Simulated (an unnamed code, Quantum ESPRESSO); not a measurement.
# BN (F-43m): converging a phonon run, part 3 of 4

Aim: how the phonons of BN (F-43m) move with one setting.

Quantum ESPRESSO 7.5; DFT PBE, scalar-relativistic, plane waves, PseudoDojo norm-conserving pseudopotentials.

So far. Step 9 (Zone-centre response, alpha_mix 0.3): The highest optical mode without the LO-TO term lies at 1029.3 cm⁻¹, +0.0 from the run before; 27 response iterations. The relaxed cell has a = 3.623 Å (conventional setting).

## Step 10: Zone-centre response, alpha_mix 0.5

It starts from a fresh copy of the ground state of step 4.

The input, ph.in:

```
phonons
&INPUTPH
  prefix       = 'x'
  outdir       = './tmp'
  fildyn       = 's.dyn'
  tr2_ph       = 1.0d-18
  epsil        = .true.
  alpha_mix(1) = 0.5
  niter_ph     = 60
/
0.000000000000 0.000000000000 0.000000000000
```

Launch:

```
> OMP_NUM_THREADS=1 mpirun -n 2 ph.x -nk 2 -in ph.in > ph.out
```

Log:

```text
[banners, grids, parts of the stress and lines that vanish by symmetry left out]
[banner, memory and clock lines left out]
Program PHONON v.7.5

[...]
Exchange-correlation= PBE
                           (   1   4   3   4   0   0   0)
[...]
kinetic-energy cut-off    =      84.0000  Ry
     charge density cut-off    =     336.0000  Ry
     convergence threshold     =      1.0E-18
[...]
Exchange-correlation= PBE
                           (   1   4   3   4   0   0   0)
[...]
q = (   0.0000000   0.0000000   0.0000000 )
     25 Sym.Ops. (with q -> -q+G )
     G cutoff =  399.0182  (   8363 G-vectors)     FFT grid: ( 30, 30, 30)
     number of k points=    72
[...]
Mode symmetry, T_d (-43m)  point group:
[...]
Dielectric constant
[...]
End of electric fields calculation
          Dielectric constant in cartesian axis
          (       4.550601966      -0.000000000       0.000000000 )
[...]
Ey  (       -0.00000        1.91005        0.00000 )
      Ez  (       -0.00000        0.00000        1.91005 )
           atom    2  N     Mean Z*:       -1.91007
      Ex  (       -1.91007       -0.00000       -0.00000 )
      Ey  (       -0.00000       -1.91007        0.00000 )
      Ez  (        0.00000        0.00000       -1.91007 )
          Effective charges Sum: Mean:       -0.00002
[...]
Effective charges (d Force / dE) in cartesian axis with asr applied:
           atom    1  B     Mean Z*:        1.91006
[...]
atom    2  N     Mean Z*:       -1.91006
[...]
q = (    0.000000000   0.000000000   0.000000000 )
[...]
freq (    1) =       0.036395 [THz] =       1.214013 [cm-1]
     freq (    2) =       0.036395 [THz] =       1.214013 [cm-1]
     freq (    3) =       0.036395 [THz] =       1.214013 [cm-1]
     freq (    4) =      30.857528 [THz] =    1029.296355 [cm-1]
     freq (    5) =      30.857528 [THz] =    1029.296355 [cm-1]
     freq (    6) =      30.857528 [THz] =    1029.296355 [cm-1]
[...]
Mode symmetry, T_d (-43m)  point group:
     freq (   1-   3) =          1.2  [cm-1]   --> T_2  G_15 P_4   I+R
     freq (   4-   6) =       1029.3  [cm-1]   --> T_2  G_15 P_4   I+R
```

Hardware: 2 MPI ranks of Intel Xeon Platinum 8375C at 2.90GHz (Ice Lake), shared host.

The highest optical mode without the LO-TO term lies at 1029.3 cm⁻¹, +0.0 from the run before; 25 response iterations.

## Step 11: Zone-centre response, alpha_mix 0.7

It starts from a fresh copy of the ground state of step 4.

ph.in: that of step 10 with these lines changed.

```diff
@@ -7,3 +7,3 @@
   epsil        = .true.
-  alpha_mix(1) = 0.5
+  alpha_mix(1) = 0.7
   niter_ph     = 60
```

Log:

```text
[banners, grids, parts of the stress and lines that vanish by symmetry left out]
[banner, memory and clock lines left out]
Program PHONON v.7.5

[...]
Exchange-correlation= PBE
                           (   1   4   3   4   0   0   0)
[...]
kinetic-energy cut-off    =      84.0000  Ry
     charge density cut-off    =     336.0000  Ry
     convergence threshold     =      1.0E-18
[...]
Exchange-correlation= PBE
                           (   1   4   3   4   0   0   0)
[...]
q = (   0.0000000   0.0000000   0.0000000 )
     25 Sym.Ops. (with q -> -q+G )
     G cutoff =  399.0182  (   8363 G-vectors)     FFT grid: ( 30, 30, 30)
     number of k points=    72
[...]
Mode symmetry, T_d (-43m)  point group:
[...]
Dielectric constant
[...]
End of electric fields calculation
          Dielectric constant in cartesian axis
          (       4.550601712       0.000000000       0.000000000 )
[...]
Ey  (        0.00000        1.91006        0.00000 )
      Ez  (       -0.00000        0.00000        1.91006 )
           atom    2  N     Mean Z*:       -1.91008
      Ex  (       -1.91008        0.00000        0.00000 )
      Ey  (        0.00000       -1.91008        0.00000 )
      Ez  (        0.00000       -0.00000       -1.91008 )
          Effective charges Sum: Mean:       -0.00002
[...]
Effective charges (d Force / dE) in cartesian axis with asr applied:
           atom    1  B     Mean Z*:        1.91007
[...]
atom    2  N     Mean Z*:       -1.91007
[...]
q = (    0.000000000   0.000000000   0.000000000 )
[...]
freq (    1) =       0.042293 [THz] =       1.410742 [cm-1]
     freq (    2) =       0.042293 [THz] =       1.410742 [cm-1]
     freq (    3) =       0.042293 [THz] =       1.410742 [cm-1]
     freq (    4) =      30.857528 [THz] =    1029.296347 [cm-1]
     freq (    5) =      30.857528 [THz] =    1029.296347 [cm-1]
     freq (    6) =      30.857528 [THz] =    1029.296347 [cm-1]
[...]
Mode symmetry, T_d (-43m)  point group:
     freq (   1-   3) =          1.4  [cm-1]   --> T_2  G_15 P_4   I+R
     freq (   4-   6) =       1029.3  [cm-1]   --> T_2  G_15 P_4   I+R
```

Hardware: 2 MPI ranks.

The highest optical mode without the LO-TO term lies at 1029.3 cm⁻¹, +0.0 from the run before; 22 response iterations.

## Step 12: Linear response at Γ, alpha_mix 0.9

It starts from a fresh copy of the ground state of step 4.

ph.in: that of step 11 with these lines changed.

```diff
@@ -7,3 +7,3 @@
   epsil        = .true.
-  alpha_mix(1) = 0.7
+  alpha_mix(1) = 0.9
   niter_ph     = 60
```

Log:

```text
[banners, grids, parts of the stress and lines that vanish by symmetry left out]
[banner, memory and clock lines left out]
Program PHONON v.7.5

[...]
Exchange-correlation= PBE
                           (   1   4   3   4   0   0   0)
[...]
kinetic-energy cut-off    =      84.0000  Ry
     charge density cut-off    =     336.0000  Ry
     convergence threshold     =      1.0E-18
[...]
Exchange-correlation= PBE
                           (   1   4   3   4   0   0   0)
[...]
q = (   0.0000000   0.0000000   0.0000000 )
     25 Sym.Ops. (with q -> -q+G )
     G cutoff =  399.0182  (   8363 G-vectors)     FFT grid: ( 30, 30, 30)
     number of k points=    72
[...]
Mode symmetry, T_d (-43m)  point group:
[...]
Dielectric constant
[...]
End of electric fields calculation
          Dielectric constant in cartesian axis
          (       4.550601462       0.000000000      -0.000000000 )
[...]
Ey  (        0.00000        1.91006       -0.00000 )
      Ez  (        0.00000       -0.00000        1.91006 )
           atom    2  N     Mean Z*:       -1.91008
      Ex  (       -1.91008       -0.00000       -0.00000 )
      Ey  (        0.00000       -1.91008        0.00000 )
      Ez  (       -0.00000        0.00000       -1.91008 )
          Effective charges Sum: Mean:       -0.00002
[...]
Effective charges (d Force / dE) in cartesian axis with asr applied:
           atom    1  B     Mean Z*:        1.91007
[...]
atom    2  N     Mean Z*:       -1.91007
[...]
q = (    0.000000000   0.000000000   0.000000000 )
[...]
freq (    1) =       0.045034 [THz] =       1.502168 [cm-1]
     freq (    2) =       0.045034 [THz] =       1.502168 [cm-1]
     freq (    3) =       0.045034 [THz] =       1.502168 [cm-1]
     freq (    4) =      30.857507 [THz] =    1029.295628 [cm-1]
     freq (    5) =      30.857507 [THz] =    1029.295628 [cm-1]
     freq (    6) =      30.857507 [THz] =    1029.295628 [cm-1]
[...]
Mode symmetry, T_d (-43m)  point group:
     freq (   1-   3) =          1.5  [cm-1]   --> T_2  G_15 P_4   I+R
     freq (   4-   6) =       1029.3  [cm-1]   --> T_2  G_15 P_4   I+R
```

The highest optical mode without the LO-TO term lies at 1029.3 cm⁻¹, +0.0 from the run before; 20 response iterations.

## Step 13: The series together: alpha_mix

No sum rule. Series, by row:

```csv
alpha_mix,mode 1 (cm⁻¹),mode 2 (cm⁻¹),mode 3 (cm⁻¹),mode 4 (cm⁻¹),mode 5 (cm⁻¹),mode 6 (cm⁻¹),mean ε∞,pressure (GPa)
0.1,1.42,1.42,1.42,1029,1029,1029,4.551,0.02
0.3,1.27,1.27,1.27,1029,1029,1029,4.551,0.02
0.5,1.21,1.21,1.21,1029,1029,1029,4.551,0.02
0.7,1.41,1.41,1.41,1029,1029,1029,4.551,0.02
0.9,1.5,1.5,1.5,1029,1029,1029,4.551,0.02
```

## Step 14: Ground state, conv_thr 0.0001 Ry

A loose ground state leaves noise in the wavefunctions that the response inherits.

The input, scf.in:

```
&CONTROL
  calculation = 'scf'
  prefix      = 'x'
  outdir      = './tmp'
  pseudo_dir  = './pseudo'
  tprnfor     = .true.
  tstress     = .true.
/
&SYSTEM
  ibrav       = 2
  celldm(1)   = 6.8470987
  nat         = 2
  ntyp        = 2
  ecutwfc     = 84.0
  occupations = 'fixed'
  nbnd        = 6
/
&ELECTRONS
  conv_thr         = 1.0d-04
  mixing_beta      = 0.7
  electron_maxstep = 100
/
ATOMIC_SPECIES
 B      10.8100  B.upf
 N      14.0070  N.upf
ATOMIC_POSITIONS crystal
 B      0.000000000   0.000000000   0.000000000
 N      0.750000000   0.750000000   0.750000000
K_POINTS automatic
 12 12 12 0 0 0
```

Launch:

```
> OMP_NUM_THREADS=1 mpirun -n 2 pw.x -nk 2 -in scf.in > scf.out
```

Log:

```text
[banners, grids, parts of the stress and lines that vanish by symmetry left out]
[banner, memory and clock lines left out]
Program PWSCF v.7.5

[...]
kinetic-energy cutoff     =      84.0000  Ry
     charge density cutoff     =     336.0000  Ry
     scf convergence threshold =      1.0E-04
[...]
Exchange-correlation= PBE
                           (   1   4   3   4   0   0   0)
[...]
24 Sym. Ops. (no inversion) found
[...]
number of k points=    72
[...]
End of self-consistent calculation
[...]
highest occupied, lowest unoccupied level (ev):    11.0674   15.5697
!    total energy              =     -26.80560780 Ry
[...]
convergence has been achieved in   5 iterations
[...]
atom    1 type  1   force =     0.00000000    0.00000000    0.00000000
     atom    2 type  2   force =     0.00000000    0.00000000    0.00000000
     Total force =     0.000000     Total SCF correction =     0.000000
[...]
total   stress  (Ry/bohr**3)                   (kbar)     P=       -5.75
[...]
XML data file, charge density, pseudopotentials, collected wavefunctions
```

## Step 15: Linear response at Γ, conv_thr 0.0001 Ry

It starts from a fresh copy of the ground state of step 14.

The input, ph.in:

```
phonons
&INPUTPH
  prefix = 'x'
  outdir = './tmp'
  fildyn = 's.dyn'
  tr2_ph = 1.0d-18
  epsil  = .true.
/
0.000000000000 0.000000000000 0.000000000000
```

Launch:

```
> OMP_NUM_THREADS=1 mpirun -n 2 ph.x -nk 2 -in ph.in > ph.out
```

Log:

```text
[banners, grids, parts of the stress and lines that vanish by symmetry left out]
[banner, memory and clock lines left out]
Program PHONON v.7.5

[...]
Exchange-correlation= PBE
                           (   1   4   3   4   0   0   0)
[...]
kinetic-energy cut-off    =      84.0000  Ry
     charge density cut-off    =     336.0000  Ry
     convergence threshold     =      1.0E-18
[...]
Exchange-correlation= PBE
                           (   1   4   3   4   0   0   0)
[...]
q = (   0.0000000   0.0000000   0.0000000 )
     25 Sym.Ops. (with q -> -q+G )
     G cutoff =  399.0182  (   8363 G-vectors)     FFT grid: ( 30, 30, 30)
     number of k points=    72
[...]
Mode symmetry, T_d (-43m)  point group:
[...]
Dielectric constant
[...]
End of electric fields calculation
          Dielectric constant in cartesian axis
          (       4.564879140       0.000000000       0.000000000 )
[...]
Ey  (        0.00000        1.90759       -0.00000 )
      Ez  (        0.00000       -0.00000        1.90759 )
           atom    2  N     Mean Z*:       -1.91956
      Ex  (       -1.91956        0.00000       -0.00000 )
      Ey  (       -0.00000       -1.91956       -0.00000 )
      Ez  (        0.00000        0.00000       -1.91956 )
          Effective charges Sum: Mean:       -0.01197
[...]
Effective charges (d Force / dE) in cartesian axis with asr applied:
           atom    1  B     Mean Z*:        1.91357
[...]
atom    2  N     Mean Z*:       -1.91357
[...]
q = (    0.000000000   0.000000000   0.000000000 )
[...]
freq (    1) =      -2.621132 [THz] =     -87.431555 [cm-1]
     freq (    2) =      -2.621132 [THz] =     -87.431555 [cm-1]
     freq (    3) =      -2.621132 [THz] =     -87.431555 [cm-1]
     freq (    4) =      30.775647 [THz] =    1026.565085 [cm-1]
     freq (    5) =      30.775647 [THz] =    1026.565085 [cm-1]
     freq (    6) =      30.775647 [THz] =    1026.565085 [cm-1]
[...]
Mode symmetry, T_d (-43m)  point group:
     freq (   1-   3) =        -87.4  [cm-1]   --> T_2  G_15 P_4   I+R
     freq (   4-   6) =       1026.6  [cm-1]   --> T_2  G_15 P_4   I+R
```

## Step 16: Ground state, conv_thr 1e-06 Ry

scf.in: that of step 14 with these lines changed.

```diff
@@ -18,3 +18,3 @@
 &ELECTRONS
-  conv_thr         = 1.0d-04
+  conv_thr         = 1.0d-06
   mixing_beta      = 0.7
```

Launch:

```
> OMP_NUM_THREADS=1 mpirun -n 2 pw.x -nk 2 -in scf.in > scf.out
```

Log:

```text
[banners, grids, parts of the stress and lines that vanish by symmetry left out]
[banner, memory and clock lines left out]
Program PWSCF v.7.5

[...]
kinetic-energy cutoff     =      84.0000  Ry
     charge density cutoff     =     336.0000  Ry
     scf convergence threshold =      1.0E-06
[...]
Exchange-correlation= PBE
                           (   1   4   3   4   0   0   0)
[...]
24 Sym. Ops. (no inversion) found
[...]
number of k points=    72
[...]
c_bands:  1 eigenvalues not converged
     c_bands:  1 eigenvalues not converged
[...]
c_bands:  1 eigenvalues not converged
[...]
End of self-consistent calculation
[...]
highest occupied, lowest unoccupied level (ev):    11.0451   15.5713
!    total energy              =     -26.80561751 Ry
[...]
convergence has been achieved in   7 iterations
[...]
atom    1 type  1   force =     0.00000000   -0.00000000    0.00000000
     atom    2 type  2   force =     0.00000000    0.00000000   -0.00000000
     Total force =     0.000000     Total SCF correction =     0.000000
[...]
total   stress  (Ry/bohr**3)                   (kbar)     P=        0.56
[...]
XML data file, charge density, pseudopotentials, collected wavefunctions
```

## Step 17: Zone-centre response, conv_thr 1e-06 Ry

It starts from a fresh copy of the ground state of step 16.

ph.in is that of step 15.

Launch:

```
> OMP_NUM_THREADS=1 mpirun -n 2 ph.x -nk 2 -in ph.in > ph.out
```

Log:

```text
[banners, grids, parts of the stress and lines that vanish by symmetry left out]
[banner, memory and clock lines left out]
Program PHONON v.7.5

[...]
Exchange-correlation= PBE
                           (   1   4   3   4   0   0   0)
[...]
kinetic-energy cut-off    =      84.0000  Ry
     charge density cut-off    =     336.0000  Ry
     convergence threshold     =      1.0E-18
[...]
Exchange-correlation= PBE
                           (   1   4   3   4   0   0   0)
[...]
q = (   0.0000000   0.0000000   0.0000000 )
     25 Sym.Ops. (with q -> -q+G )
     G cutoff =  399.0182  (   8363 G-vectors)     FFT grid: ( 30, 30, 30)
     number of k points=    72
[...]
Mode symmetry, T_d (-43m)  point group:
[...]
Dielectric constant
[...]
End of electric fields calculation
          Dielectric constant in cartesian axis
          (       4.549963988      -0.000000000       0.000000000 )
[...]
Ey  (       -0.00000        1.91027       -0.00000 )
      Ez  (       -0.00000       -0.00000        1.91027 )
           atom    2  N     Mean Z*:       -1.90971
      Ex  (       -1.90971        0.00000       -0.00000 )
      Ey  (        0.00000       -1.90971        0.00000 )
      Ez  (       -0.00000        0.00000       -1.90971 )
          Effective charges Sum: Mean:        0.00055
[...]
Effective charges (d Force / dE) in cartesian axis with asr applied:
           atom    1  B     Mean Z*:        1.90999
[...]
atom    2  N     Mean Z*:       -1.90999
[...]
q = (    0.000000000   0.000000000   0.000000000 )
[...]
freq (    1) =       0.689909 [THz] =      23.012895 [cm-1]
     freq (    2) =       0.689909 [THz] =      23.012895 [cm-1]
     freq (    3) =       0.689909 [THz] =      23.012895 [cm-1]
     freq (    4) =      30.862362 [THz] =    1029.457590 [cm-1]
     freq (    5) =      30.862362 [THz] =    1029.457590 [cm-1]
     freq (    6) =      30.862362 [THz] =    1029.457590 [cm-1]
[...]
Mode symmetry, T_d (-43m)  point group:
     freq (   1-   3) =         23.0  [cm-1]   --> T_2  G_15 P_4   I+R
     freq (   4-   6) =       1029.5  [cm-1]   --> T_2  G_15 P_4   I+R
```

## Step 18: Self-consistent run for the response, conv_thr 1e-08 Ry

scf.in: that of step 16 with these lines changed.

```diff
@@ -18,3 +18,3 @@
 &ELECTRONS
-  conv_thr         = 1.0d-06
+  conv_thr         = 1.0d-08
   mixing_beta      = 0.7
```

Launch:

```
> OMP_NUM_THREADS=1 mpirun -n 2 pw.x -nk 2 -in scf.in > scf.out
```

Log:

```text
[banners, grids, parts of the stress and lines that vanish by symmetry left out]
[banner, memory and clock lines left out]
Program PWSCF v.7.5

[...]
kinetic-energy cutoff     =      84.0000  Ry
     charge density cutoff     =     336.0000  Ry
     scf convergence threshold =      1.0E-08
[...]
Exchange-correlation= PBE
                           (   1   4   3   4   0   0   0)
[...]
24 Sym. Ops. (no inversion) found
[...]
number of k points=    72
[...]
c_bands:  1 eigenvalues not converged
     c_bands:  1 eigenvalues not converged
[...]
c_bands:  1 eigenvalues not converged
[...]
End of self-consistent calculation
[...]
highest occupied, lowest unoccupied level (ev):    11.0461   15.5714
!    total energy              =     -26.80561755 Ry
[...]
convergence has been achieved in   9 iterations
[...]
atom    1 type  1   force =     0.00000000    0.00000000   -0.00000000
     atom    2 type  2   force =     0.00000000    0.00000000   -0.00000000
     Total force =     0.000000     Total SCF correction =     0.000000
[...]
total   stress  (Ry/bohr**3)                   (kbar)     P=        0.26
[...]
XML data file, charge density, pseudopotentials, collected wavefunctions
```

## Step 19: Linear response at Γ, conv_thr 1e-08 Ry

It starts from a fresh copy of the ground state of step 18.

ph.in is that of step 17.

Launch:

```
> OMP_NUM_THREADS=1 mpirun -n 2 ph.x -nk 2 -in ph.in > ph.out
```

Log:

```text
[banners, grids, parts of the stress and lines that vanish by symmetry left out]
[banner, memory and clock lines left out]
Program PHONON v.7.5

[...]
Exchange-correlation= PBE
                           (   1   4   3   4   0   0   0)
[...]
kinetic-energy cut-off    =      84.0000  Ry
     charge density cut-off    =     336.0000  Ry
     convergence threshold     =      1.0E-18
[...]
Exchange-correlation= PBE
                           (   1   4   3   4   0   0   0)
[...]
q = (   0.0000000   0.0000000   0.0000000 )
     25 Sym.Ops. (with q -> -q+G )
     G cutoff =  399.0182  (   8363 G-vectors)     FFT grid: ( 30, 30, 30)
     number of k points=    72
[...]
Mode symmetry, T_d (-43m)  point group:
[...]
Dielectric constant
[...]
End of electric fields calculation
          Dielectric constant in cartesian axis
          (       4.550604493       0.000000000       0.000000000 )
[...]
Ey  (        0.00000        1.91009       -0.00000 )
      Ez  (        0.00000       -0.00000        1.91009 )
           atom    2  N     Mean Z*:       -1.91010
      Ex  (       -1.91010        0.00000        0.00000 )
      Ey  (        0.00000       -1.91010        0.00000 )
      Ez  (       -0.00000       -0.00000       -1.91010 )
          Effective charges Sum: Mean:       -0.00001
[...]
Effective charges (d Force / dE) in cartesian axis with asr applied:
           atom    1  B     Mean Z*:        1.91009
[...]
atom    2  N     Mean Z*:       -1.91009
[...]
q = (    0.000000000   0.000000000   0.000000000 )
[...]
freq (    1) =       0.378237 [THz] =      12.616641 [cm-1]
     freq (    2) =       0.378237 [THz] =      12.616641 [cm-1]
     freq (    3) =       0.378237 [THz] =      12.616641 [cm-1]
     freq (    4) =      30.858907 [THz] =    1029.342344 [cm-1]
     freq (    5) =      30.858907 [THz] =    1029.342344 [cm-1]
     freq (    6) =      30.858907 [THz] =    1029.342344 [cm-1]
[...]
Mode symmetry, T_d (-43m)  point group:
     freq (   1-   3) =         12.6  [cm-1]   --> T_2  G_15 P_4   I+R
     freq (   4-   6) =       1029.3  [cm-1]   --> T_2  G_15 P_4   I+R
```

(Continued in part 4 of 4.)

[Host names and launcher messages were left out of these logs when they were recorded.]

[Logs are printed without paths, hosts, clocks, repeated set-up lines and the standing remarks that a program may print on its own settings, such as how far it seeks lower states.]

[Hosts, paths, dates, database ids (printed as entryN), source tags and the programs' standing remarks are cut or masked in the printed files.]
